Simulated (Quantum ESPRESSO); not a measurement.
# Near-edge structure at the P K edge of CdPS3 (R3), part 3 of 5

What does one-electron theory with a core hole give for the P K edge of CdPS3 (R3)?

Quantum ESPRESSO 7.5; X-ray absorption near-edge structure, plane-wave PAW LDA, one-electron final states by a Lanczos continued fraction.

So far. Step 5 (Spectrum without a core hole, P atom 10): Main maxima below 24 eV (height): 2.1 eV (2.43), 3.5 eV (1.90), 6.7 eV (1.07), 9.9 eV (0.95) and 17.1 eV (0.97). 

### Step 10. Spectrum with FCH, P atom 9

The Lanczos recursion gives the spectrum without computing empty bands; each polarisation needs a run of its own on the full k mesh. xe0 is set between filled and empty states, and states below it are cut. The file of filecore holds the core orbital, taken from the hole-free data set.

The input, xspectra.in:

```
&input_xspectra
   calculation='xanes_dipole', edge='K'
   prefix='x', outdir='tmp', xiabs=3, xe0=5.9047
   xonly_plot=.false., x_save_file='xanes.sav'
   xniter=3000, xcheck_conv=20, xerror=0.005
   xcoordcrys=.false., xepsilon(1)=1, xepsilon(2)=0, xepsilon(3)=0
/
&plot
   xnepoint=413, xemin=-10, xemax=45, terminator=.true., cut_occ_states=.true.
   xgamma=0.4
/
&pseudos
   filecore='../P.wfc'
/
&cut_occ
   cut_desmooth=0.1, cut_stepl=0.05, cut_stepu=0.05, cut_ierror=1e-5
/
5 5 5 0 0 0
```

xspectra_1.in, as its differences from xspectra.in of step 10:

```diff
@@ -5,3 +5,3 @@
    xniter=3000, xcheck_conv=20, xerror=0.005
-   xcoordcrys=.false., xepsilon(1)=1, xepsilon(2)=0, xepsilon(3)=0
+   xcoordcrys=.false., xepsilon(1)=0, xepsilon(2)=0, xepsilon(3)=1
 /
```

On the command line:

```console
> OMP_NUM_THREADS=1 mpirun --oversubscribe --bind-to none -np 4 xspectra.x -nk 4 -in xspectra.in > xspectra.out
```

Log:

```text
     [... banner and references ...]
Reading input_file

     calculation: xanes_dipole

     xepsilon  [cartesian coordinates]:   1.000000   0.000000   0.000000

     xonly_plot: FALSE
        => complete calculation: Lanczos + spectrum plot

     filecore (core-wavefunction file): ../P.wfc

     main plot parameters:
        cut_occ_states: TRUE
        gamma_mode:  constant
        -> using xgamma [eV]:  0.40
        xemin [eV]: -10.00
        xemax [eV]:  45.00
        xnepoint:  413
        xe0 [eV]:   5.904700 (energy zero read in input file)

     WARNING: variable ef_r is obsolete

                      Reading SCF save directory: x.save

     tmp/x.save/

     Exchange-correlation= PZ
                           (   1   1   0   0   0   0   0)

     G-vector sticks info

                           Getting the Fermi energy

     From SCF save directory:
        ehomo [eV]:    5.2842 (highest occupied level)
        elumo [eV]:    6.5253 (lowest occupied level)
        ef    [eV]:    5.2842

     -> ef (in eV) will be written in x_save_file

                           Energy zero of the spectrum

     -> ef will NOT be used as energy zero of the spectrum
       (because xe0 read in input file)

     G-vector sticks info

     bravais-lattice index     =            0
     lattice parameter (alat)  =      11.7617  a.u.
     unit-cell volume          =    1470.8114 (a.u.)^3
     number of atoms/cell      =           10
     number of atomic types    =            4
     number of electrons       =        70.00
     number of Kohn-Sham states=           39
     kinetic-energy cutoff     =      40.0000  Ry
     charge density cutoff     =     560.0000  Ry
     Exchange-correlation= PZ
                           (   1   1   0   0   0   0   0)

     celldm(1)=  11.761655  celldm(2)=   0.000000  celldm(3)=   0.000000
     celldm(4)=   0.000000  celldm(5)=   0.000000  celldm(6)=   0.000000

     crystal axes: (cart. coord. in units of alat)
               a(1) = (   0.500000   0.866025   0.000000 )
               a(2) = (  -0.500000   0.866025   0.000000 )
               a(3) = (   0.000000  -0.577350   1.043809 )

     reciprocal axes: (cart. coord. in units 2 pi/alat)
               b(1) = (  1.000000  0.577350  0.319343 )
               b(2) = ( -1.000000  0.577350  0.319343 )
               b(3) = (  0.000000 -0.000000  0.958030 )

     PseudoPot. #1 for Cd:     Pseudo is Projector augmented-wave + core cor, Zval = 12.0

     ../pp/S.lda-nl-kjpaw.UPF
     Pseudo is Projector augmented-wave + core cor, Zval =  6.0
     Shape of augmentation charge: PSQ
     Using radial grid of 1151 points,  4 beta functions with:
                l(1) =   0
                l(2) =   0
                l(3) =   1
                l(4) =   1
     Q(r) pseudized with 0 coefficients

     ../pp/P.lda-nl-kjpaw-1sch.UPF
     Pseudo is Projector augmented-wave + core cor, Zval =  6.0
     Shape of augmentation charge: PSQ
     Using radial grid of 1147 points,  4 beta functions with:
                l(1) =   0
[...]
Q(r) pseudized with 0 coefficients

     ../pp/P.lda-nl-kjpaw.UPF
     Pseudo is Projector augmented-wave + core cor, Zval =  5.0
     Shape of augmentation charge: PSQ
     Using radial grid of 1147 points,  4 beta functions with:
[...]
l(2) =   0
                l(3) =   1
                l(4) =   1
     Q(r) pseudized with 0 coefficients

     atomic species   valence    mass     pseudopotential
     Cd               12.00     1.00000     Cd( 1.00)
     S                 6.00     1.00000     S ( 1.00)
     P0                6.00     1.00000     P ( 1.00)
     P                 5.00     1.00000     P ( 1.00)

      3 Sym. Ops. (no inversion) found

   Cartesian axes

     site n.     atom                  positions (alat units)
         1        Cd     tau(   1) = (  -0.0000000   1.1547005   0.0145507  )
         2        Cd     tau(   2) = (  -0.0000000  -0.0000000   1.0305525  )
[...]
6        S      tau(   6) = (   0.1489000   0.2785715   0.2717035  )
         7        S      tau(   7) = (  -0.3332000   0.5977885   0.2717035  )
         8        S      tau(   8) = (   0.1843000   0.8556908   0.2717035  )
         9        P0     tau(   9) = (  -0.0000000   1.1547005   0.8633344  )
        10        P      tau(  10) = (   0.0000000   0.0000000   0.1774475  )

     number of k points=   125

     Number of k-points >= 100: set verbosity='high' to print them.

     Dense  grid:   329007 G-vectors     FFT dimensions: (  90,  90, 108)

     Smooth grid:    50227 G-vectors     FFT dimensions: (  48,  48,  60)

     The potential is recalculated from file :
     tmp/x.save/charge-density

     Starting wfcs are   50 atomic wfcs
     Checking if some PAW data can be deallocated...

               Reading core wavefunction file for the absorbing atom

     ../P.wfc successfully read

                              Attributing the PAW radii
                     for the absorbing atom [units: Bohr radius]

        PAW proj 1: r_paw(l= 0)= 2.70  (1.5*r_cut)
        PAW proj 2: r_paw(l= 0)= 2.70  (1.5*r_cut)
        PAW proj 3: r_paw(l= 1)= 2.70  (1.5*r_cut)
        PAW proj 4: r_paw(l= 1)= 2.70  (1.5*r_cut)

        NB: The calculation will not necessary use all these r_paw values.
            - For a edge in the electric-dipole approximation,
              only the r_paw(l=1) values are used.
            - For a K edge in the electric-quadrupole approximation,
              only the r_paw(l=2) values are used.

            - For a L2 or L3 edge in the electric-quadrupole approximation,

              all projectors (s, p and d) are used.

                          Starting XANES calculation
                     in the electric dipole approximation

     Method of calculation based on the Lanczos recursion algorithm
        - STEP 1: Construction of a kpoint-dependent Lanczos basis,
          in which the Hamiltonian is tridiagonal (each 'iter'
          corresponds to the calculation of one more Lanczos vector)
        - STEP 2: Calculation of the cross-section as a continued fraction
          averaged over the k-points.

     ... Begin STEP 1 ...

        Radial transition matrix element(s) used in the calculation of the
        initial vector of the Lanczos basis (|tilde{phi}_abs> normalized)
        | For PAW proj. (l=1) #1: radial matrix element =   0.021368890
        | For PAW proj. (l=1) #2: radial matrix element =   0.030842589

NB: the    32 k-point are not all listed below because npool=  4
        |-------------------------------------------------------------
        ! k-point #     1:  ( 0.0000,  0.0000,  0.0000),  0.0160,   1
        |-------------------------------------------------------------
 okvan= T
        |   Norm of the initial Lanczos vector: 0.20784567E-01
        |   Estimated error at iter     20:   1.00510586
        |   Estimated error at iter     40:   0.42683479
        |   Estimated error at iter     60:   0.25211196
        |   Estimated error at iter     80:   0.13696897
        |   Estimated error at iter    100:   0.07987790
[...]
!   => CONVERGED at iter    360 with error=  0.00418282
        |-------------------------------------------------------------
        ! k-point #     2:  ( 0.0000,  0.0000,  0.1916),  0.0160,   1
        |-------------------------------------------------------------
 okvan= T
        |   Norm of the initial Lanczos vector: 0.20783857E-01
[...]
!   => CONVERGED at iter    440 with error=  0.00264684
        |-------------------------------------------------------------
     [... 29 further k-points ...]
        ! k-point #    32:  (-0.0000,  0.2309,  0.3193),  0.0160,   1
        |-------------------------------------------------------------
 okvan= T
        |   Norm of the initial Lanczos vector: 0.20784109E-01
[...]
|   Estimated error at iter    320:   0.01009694
        |   Estimated error at iter    340:   0.01128414
        |   Estimated error at iter    360:   0.01257093
        !   => CONVERGED at iter    380 with error=  0.00333141

     Results of STEP 1 successfully written in x_save_file
     x_save_file name:
     ->  xanes.sav
     x_save_file version:  2

     ... End STEP 1 ...

     ... Begin STEP 2 ...

     The spectrum is calculated using the following parameters:
        xe0 [eV]:    5.9047
        the occupied states are elimintate from the spectrum
        xemin [eV]: -10.00
        xemax [eV]:  45.00
        xnepoint:  413
        constant broadening parameter [eV]:    0.400
        Core level energy [eV]:  -2146.
         (from electron binding energy of neutral atoms in X-ray data booklet)

     Cross-section successfully written in xanes.dat

     ... End STEP 2 ...

                                END JOB XSpectra
```

Elapsed: 2.2 min, on 4 MPI ranks of Arm Neoverse V2, shared host; peak memory 0.41 GiB.

The P K spectrum, P atom 9, full core hole (charged cell) (energy from the lowest empty level; intensity scaled to a mean of 1 over the first 20 eV; the points at xe0, where the cut of filled states can leave a spike, are interpolated; polarised curves are means over the symmetry-equivalent atoms):

| E (eV) | isotropic | ε ⊥ c | ε ∥ c |
| --- | --- | --- | --- |
| -2.0 | 0.10 | 0.09 | 0.10 |
| -1.5 | 0.13 | 0.12 | 0.14 |
| -1.0 | 0.18 | 0.17 | 0.21 |
| -0.5 | 0.30 | 0.26 | 0.38 |
| 0.0 | 0.54 | 0.43 | 0.74 |
| 0.5 | 1.23 | 0.94 | 1.81 |
| 1.0 | 2.40 | 2.09 | 3.01 |
| 1.5 | 3.62 | 3.66 | 3.56 |
| 2.0 | 2.81 | 3.15 | 2.14 |
| 2.5 | 1.61 | 1.88 | 1.07 |
| 3.0 | 1.21 | 1.53 | 0.59 |
| 3.5 | 1.28 | 1.70 | 0.45 |
| 4.0 | 0.90 | 1.14 | 0.42 |
| 4.5 | 0.74 | 0.78 | 0.67 |
| 5.0 | 0.79 | 0.74 | 0.88 |
| 5.5 | 0.61 | 0.59 | 0.64 |
| 6.0 | 0.69 | 0.69 | 0.67 |
| 6.5 | 0.92 | 0.97 | 0.83 |
| 7.0 | 0.97 | 1.04 | 0.83 |
| 7.5 | 0.85 | 0.89 | 0.78 |
| 8.0 | 0.72 | 0.72 | 0.73 |
| 8.5 | 0.71 | 0.69 | 0.76 |
| 9.0 | 0.76 | 0.75 | 0.80 |
| 9.5 | 0.79 | 0.82 | 0.74 |
| 10.0 | 0.86 | 0.89 | 0.79 |
| 10.5 | 0.85 | 0.85 | 0.85 |
| 11.0 | 0.80 | 0.79 | 0.82 |
| 11.5 | 0.77 | 0.76 | 0.80 |
| 12.0 | 0.75 | 0.68 | 0.89 |
| 12.5 | 0.70 | 0.63 | 0.86 |
| 13.0 | 0.71 | 0.68 | 0.78 |
| 13.5 | 0.77 | 0.77 | 0.78 |
| 14.0 | 0.78 | 0.78 | 0.77 |
| 14.5 | 0.77 | 0.76 | 0.79 |
| 15.0 | 0.77 | 0.76 | 0.79 |
| 15.5 | 0.77 | 0.77 | 0.78 |
| 16.0 | 0.82 | 0.81 | 0.85 |
| 16.5 | 0.86 | 0.86 | 0.85 |
| 17.0 | 0.88 | 0.89 | 0.84 |
| 17.5 | 0.80 | 0.80 | 0.81 |
| 18.0 | 0.75 | 0.73 | 0.78 |
| 18.5 | 0.77 | 0.74 | 0.82 |
| 19.0 | 0.77 | 0.78 | 0.74 |
| 19.5 | 0.77 | 0.82 | 0.68 |
| 20.0 | 0.76 | 0.80 | 0.66 |
| 20.5 | 0.71 | 0.76 | 0.59 |
| 21.0 | 0.68 | 0.75 | 0.54 |
| 21.5 | 0.67 | 0.72 | 0.58 |
| 22.0 | 0.69 | 0.74 | 0.60 |
| 22.5 | 0.71 | 0.75 | 0.63 |
| 23.0 | 0.74 | 0.77 | 0.68 |
| 23.5 | 0.79 | 0.81 | 0.76 |
| 24.0 | 0.78 | 0.82 | 0.70 |
| 24.5 | 0.77 | 0.84 | 0.63 |
| 25.0 | 0.75 | 0.83 | 0.60 |
| 25.5 | 0.71 | 0.78 | 0.56 |
| 26.0 | 0.70 | 0.78 | 0.53 |
| 26.5 | 0.67 | 0.73 | 0.56 |
| 27.0 | 0.66 | 0.71 | 0.57 |
| 27.5 | 0.65 | 0.71 | 0.53 |
| 28.0 | 0.64 | 0.70 | 0.51 |
| 28.5 | 0.59 | 0.62 | 0.53 |
| 29.0 | 0.56 | 0.56 | 0.56 |
| 29.5 | 0.60 | 0.60 | 0.60 |
| 30.0 | 0.62 | 0.64 | 0.57 |
| 30.5 | 0.63 | 0.67 | 0.54 |
| 31.0 | 0.61 | 0.66 | 0.52 |
| 31.5 | 0.58 | 0.62 | 0.51 |
| 32.0 | 0.56 | 0.59 | 0.51 |

Main maxima below 24 eV (height): 1.5 eV (3.64), 3.4 eV (1.29), 4.9 eV (0.81), 6.9 eV (0.97), 10.2 eV (0.87) and 17.0 eV (0.88). 

The hole costs E(hole) − E(ground) = 2143.36 eV, and the lowest empty level of the hole cell lies at 6.53 eV, which puts the zero at 2149.89 eV. One term is added: -15.84 eV, since the hole is spin-paired here and a spin-polarised one costs that much less in the free atom (computed apart). The photon energy is then 2134.05 eV. The functional and the charged cell's background leave an error in such absolute values: in the free atom LDA prices this hole 8.5 eV below PBE (computed apart), and PBE is itself good to a few eV.

### Step 11. Another broadening

The final state's lifetime shortens with energy, so measured features broaden above the edge; the saved Lanczos coefficients are redrawn with a width that grows.

The input, xspectra_plot.in:

```
&input_xspectra
   calculation='xanes_dipole', edge='K'
   prefix='x', outdir='tmp', xiabs=3, xe0=5.9047
   xonly_plot=.true., x_save_file='xanes.sav'
   xniter=3000, xcheck_conv=20, xerror=0.005
   xcoordcrys=.false., xepsilon(1)=1, xepsilon(2)=0, xepsilon(3)=0
/
&plot
   xnepoint=413, xemin=-10, xemax=45, terminator=.true., cut_occ_states=.true.
   gamma_mode='variable', gamma_energy(1)=4, gamma_energy(2)=25, gamma_value(1)=0.3, gamma_value(2)=2.5
/
&pseudos
   filecore='../P.wfc'
/
&cut_occ
   cut_desmooth=0.1, cut_stepl=0.05, cut_stepu=0.05, cut_ierror=1e-5
/
5 5 5 0 0 0
```

On the command line:

```console
> OMP_NUM_THREADS=1 xspectra.x -in xspectra_plot.in > xspectra_plot.out
```

Log:

```text
     [... banner and references ...]
Reading input_file
     -------------------------------------------------------------------------

     calculation: xanes_dipole

     xonly_plot: TRUE
        => only the spectrum plot

     main plot parameters:
        cut_occ_states: TRUE
        gamma_mode:  variable
        -> first, constant up to point ( 4.00, 0.30) [eV]
        -> then, linear up to point (25.00, 2.50) [eV]
        -> finally, constant up to xemax
        xemin [eV]: -10.00
        xemax [eV]:  45.00
        xnepoint:  413
[...]
xemin [eV]: -10.00
        xemax [eV]:  45.00
        xnepoint:  413
        energy-dependent broadening parameter:
         -> first, constant up to point ( 4.00, 0.30) [eV]
         -> then, linear up to point (25.00, 2.50) [eV]
         -> finally, constant up to xemax
        Core level energy [eV]:  -2146.
         (from electron binding energy of neutral atoms in X-ray data booklet)

     Cross-section successfully written in xanes.dat

     -------------------------------------------------------------------------
                                END JOB XSpectra
     -------------------------------------------------------------------------
[key lines of the parts left out:]
Fermi level [eV]:   5.2842
```

It took 3.5 s on 1 MPI rank; peak memory 0.05 GiB.

With a Lorentzian half width 0.3 eV up to 4 eV, rising linearly to 2.5 eV at 25 eV (counted from xe0, 0.6 eV below the zero used here), the maxima are 1.5 eV (4.12), 3.5 eV (1.34) and 6.9 eV (0.90).

### Step 12. Cell with FCH, P atom 10

The holes are 6.2 Å apart. The excited electron is left out and a uniform background balances the charge.

The input, scf.in:

```
&control
   calculation='scf', prefix='x', pseudo_dir='../pp', outdir='tmp', tprnfor=.true.
/
&system
   ibrav=0, nat=10, ntyp=4, nbnd=39
   ecutwfc=40, ecutrho=560
   occupations='fixed'
   tot_charge=1
/
&electrons
   conv_thr=1.0e-07, electron_maxstep=120
   mixing_beta=0.5
/
ATOMIC_SPECIES
Cd 1.0 Cd.lda-n-kjpaw.UPF
S 1.0 S.lda-nl-kjpaw.UPF
P 1.0 P.lda-nl-kjpaw.UPF
P0 1.0 P.lda-nl-kjpaw-1sch.UPF
CELL_PARAMETERS angstrom
  3.11200000 5.39014211 0.00000000
  -3.11200000 5.39014211 0.00000000
  0.00000000 -3.59342808 6.49666667
ATOMIC_POSITIONS crystal
Cd   0.67131333 0.67131333 0.01394000
Cd   0.32910000 0.32910000 0.98730000
S    0.60610000 0.90490000 0.74130000
S    0.90490000 0.23030000 0.74130000
S    0.23030000 0.60610000 0.74130000
S    0.39650000 0.09870000 0.26030000
S    0.09870000 0.76510000 0.26030000
S    0.76510000 0.39650000 0.26030000
P    0.94236667 0.94236667 0.82710000
P0   0.05666667 0.05666667 0.17000000
K_POINTS automatic
4 4 4 0 0 0
```

On the command line:

```console
> OMP_NUM_THREADS=1 mpirun --oversubscribe --bind-to none -np 4 pw.x -nk 4 -in scf.in > scf.out
```

Log:

```text
     [... banner and references ...]
[banner, memory and clock lines left out]
using ibrav=0 with symmetry is DISCOURAGED, use correct ibrav instead

     G-vector sticks info

     bravais-lattice index     =            0
     lattice parameter (alat)  =      11.7617  a.u.
     unit-cell volume          =    1470.8114 (a.u.)^3
     number of atoms/cell      =           10
     number of atomic types    =            4
     number of electrons       =        70.00
[...]
Forces acting on atoms (cartesian axes, Ry/au):

     atom    1 type  1   force =     0.00000000    0.00000000   -0.01642110
     atom    2 type  1   force =     0.00000000    0.00000000   -0.01747359
     atom    3 type  2   force =    -0.00131263   -0.00405707    0.01771352
[...]
atom    9 type  3   force =     0.00000000    0.00000000   -0.05633120
     atom   10 type  4   force =     0.00000000    0.00000000    0.04098330

     Total force =     0.088830     Total SCF correction =     0.000643

     XML data file, charge density, pseudopotentials, collected wavefunctions
[key lines of the parts left out:]
!    total energy              =   -1231.96093758 Ry
convergence has been achieved in  12 iterations
```

The job ended after 36 s (4 MPI ranks; peak memory 0.46 GiB; 2.4 min of CPU time).

Energy with the hole: -385605.138 eV, cores included.

(Continued in part 4 of 5.)

[Banner, clock and machine lines of the logs are left out without a mark of their own.]

[Logs are printed without paths, hosts, clocks, repeated set-up lines and the standing remarks that a program may print on its own settings, such as how far it seeks lower states.]

[Hosts, paths, dates, database ids (printed as entryN), source tags and the programs' standing remarks are cut or masked in the printed files.]

[Lists of maxima count a maximum above −3 eV only where it reaches 4 % of the highest in the window and stands out from its surroundings by 2 % of it (1.5 % where it reaches 55 %); shoulders and weaker maxima are passed over, and of the rest the first, up to two pre-edge ones and the few strongest are named.]
